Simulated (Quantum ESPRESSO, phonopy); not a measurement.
# CaO: optical frequency at Gamma without the LO-TO term against V/V0, fitted and tested on a withheld row

System: CaO, 1 Ca and 1 O in the cell, space group Fm-3m. Cell as run: a = 3.382, b = 3.382, c = 3.382 Å, angles 60.0, 60.0, 60.0°, 2 atoms. From the study “CaO (Fm-3m): phonons against volume”.

Method: DFT PBE+D3(BJ), scalar-relativistic, plane waves, GBRV ultrasoft pseudopotentials (Quantum ESPRESSO 7.5). Settings shared by all rows: cutoff 45 Ry. The q-mesh is coarse, and the expansion can converge slowly with it.

The table, with one value held back:

| V/V0 | optical frequency at Gamma without the LO-TO term (cm⁻¹) |
| --- | --- |
| 0.97 | 298.95 |
| 0.985 | 288.02 |
| 1 | 277.23 |
| 1.015 | ? |
| 1.03 | 256.06 |
| 1.05 | 242.20 |

**Question.** What optical frequency at Gamma without the LO-TO term should the row at V/V0 = 1.015 hold? Fit a suitable law to the other rows.

**Law.** A mode with a constant Grüneisen parameter γ obeys ln ω = const − γ ln V, a straight line in u = ln(V/1.015). In symbols, ln ω = c0 + c1 u, with optical frequency at Gamma without the LO-TO term in cm⁻¹.

**Fit.** Least squares on 5 rows: the means are -0.0083334 for u and 5.60466 for ln ω; the sums about the means are Sxx = 0.00419557 and Sxy = -0.0111506. So c1 = Sxy/Sxx = -2.6577 and c0 = 5.60466 − c1 × (-0.0083334) = 5.5825.

| V/V0 | u | ln ω | computed | fit | computed − fit |
| --- | --- | --- | --- | --- | --- |
| 0.97 | -0.045348 | 5.7003 | 298.95 | 299.772 | -0.822 |
| 0.985 | -0.030002 | 5.6630 | 288.02 | 287.792 | 0.228 |
| 1 | -0.014889 | 5.6248 | 277.23 | 276.461 | 0.769 |
| 1.03 | 0.01467 | 5.5454 | 256.06 | 255.574 | 0.486 |
| 1.05 | 0.033902 | 5.4898 | 242.20 | 242.839 | -0.639 |

The slope gives γ = −c1 = 2.66: the frequency falls as the cell expands.

**Prediction.** At V/V0 = 1.015, u = 0, the fit gives ln ω = 5.5825, so the law predicts 265.735 cm⁻¹. The computed value is 266.57 cm⁻¹, 0.835 above the prediction (0.3 % of it). The row lies between fitted rows, so this is an interpolation.

Wall times in the study that this comes from, which may hold more runs than are used here (PBE+D3(BJ), CaO, cutoff 45 Ry), on shared hosts:

| program | run | atoms | k-mesh | supercell | hardware | runs | wall time |
| --- | --- | --- | --- | --- | --- | --- | --- |
| Quantum ESPRESSO's pw.x | SCF | 2 | 6×6×6 | – | 8 MPI ranks of Arm Neoverse V1 | 1 | 1.8 s |
| Quantum ESPRESSO's pw.x | cell relaxation | 2 | 8×8×8 | – | 8 MPI ranks of Arm Neoverse V1 | 1 | 8.1 s |
| Quantum ESPRESSO's pw.x | SCF | 2 | 8×8×8 | – | 8 MPI ranks of Arm Neoverse V1 | 6 | 2.6 to 2.9 s each |
| Quantum ESPRESSO's ph.x | phonons by linear response | 2 | 8×8×8 | – | 8 MPI ranks of Arm Neoverse V1 | 6 | 28 to 29 s each |
| Quantum ESPRESSO's pw.x | SCF | 16 in the unit cell | 3×3×3 | 2×2×2 | 4 MPI ranks of Arm Neoverse V1 | 7 | 65 to 73 s each |
| Quantum ESPRESSO's d3hess.x | Hessian of the dispersion term | 2 | 8×8×8 | – | 1 thread of Arm Neoverse V1 | 3 | 2 to 2.2 s each |

Each time is that of one step. Some steps read the files of earlier runs, which need not all be listed here.

[Hosts, paths, dates, database ids (printed as entryN), source tags and the programs' standing remarks are cut or masked in the printed files.]

[A step with changed settings may run another functional than the one named; its input shows which.]
